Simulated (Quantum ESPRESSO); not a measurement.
## SrO: electronic free energy of the static lattice less the lowest against volume, fitted and tested on a withheld row

The database entry behind the starting cell differs from later determinations by our own check (about 0.5 % short), so it need not match the best structure at ambient conditions.

System: SrO, 1 Sr and 1 O in the cell, space group Fm-3m. From the study “SrO (Fm-3m): modes at Γ and the response to a field”.

Method: DFT LDA, scalar-relativistic, plane waves, GBRV ultrasoft pseudopotentials (Quantum ESPRESSO 7.5). Settings shared by all rows: cutoff 55 Ry, 8×8×8 k-mesh, fixed occupations, SCF threshold 1.00e-12 Ry.

Each row is one run; the cell is scaled evenly and the fractional positions agree within 0.0002.

Computed values, one withheld (times on 4 MPI ranks of Intel Xeon Platinum 8488C (Sapphire Rapids), shared host):

```tsv
volume (Å³/atom)	electronic free energy of the static lattice less the lowest (meV/atom)	time
15.284	21.51	11 s
15.771	?	11 s
16.259	0.00	14 s
16.747	4.41	9.8 s
17.235	16.97	11 s
```

**Question.** Choose a law, fit it, and give the withheld electronic free energy of the static lattice less the lowest (volume = 15.771 Å³/atom).

**Law.** Energy against volume follows the Birch–Murnaghan form, which is a polynomial in the Eulerian strain: second order (which fixes B′ at 4), a parabola in t = (V/16.259)^(−2/3) − 1. In symbols, E = c0 + c1 t + c2 t², with electronic free energy of the static lattice less the lowest in meV/atom.

**Fit.** Least squares on 4 rows gives c0 = 0.020122, c1 = 9.1332 and c2 = 11912.7.

```tsv
volume (Å³/atom)	t	computed	fit	computed − fit
15.284	0.042088	21.51	21.507	0.003
16.259	0	0.00	0.020	-0.020
16.747	-0.019522	4.41	4.382	0.028
17.235	-0.038118	16.97	16.981	-0.011
```

The slope vanishes at t = -3.83e-4, so the minimum lies at V = 16.259 × (1 + t)^(−3/2) = 16.27 Å³/atom. There B = V d²E/dV² = (4/9)(1 + t)² (d²E/dt²) / V = 104 GPa.

**Prediction.** At volume = 15.771 Å³/atom, t = 0.020524, so the law predicts 5.225 meV/atom. The computed value is 5.07 meV/atom, 0.155 below the prediction. The row lies between fitted rows, so this is an interpolation.

[Host names and launcher messages were left out of these logs when they were recorded.]

[Logs are printed without paths, hosts, clocks, repeated set-up lines and the standing remarks that a program may print on its own settings, such as how far it seeks lower states.]

[Hosts, paths, dates, database ids (printed as entryN), source tags and the programs' standing remarks are cut or masked in the printed files.]
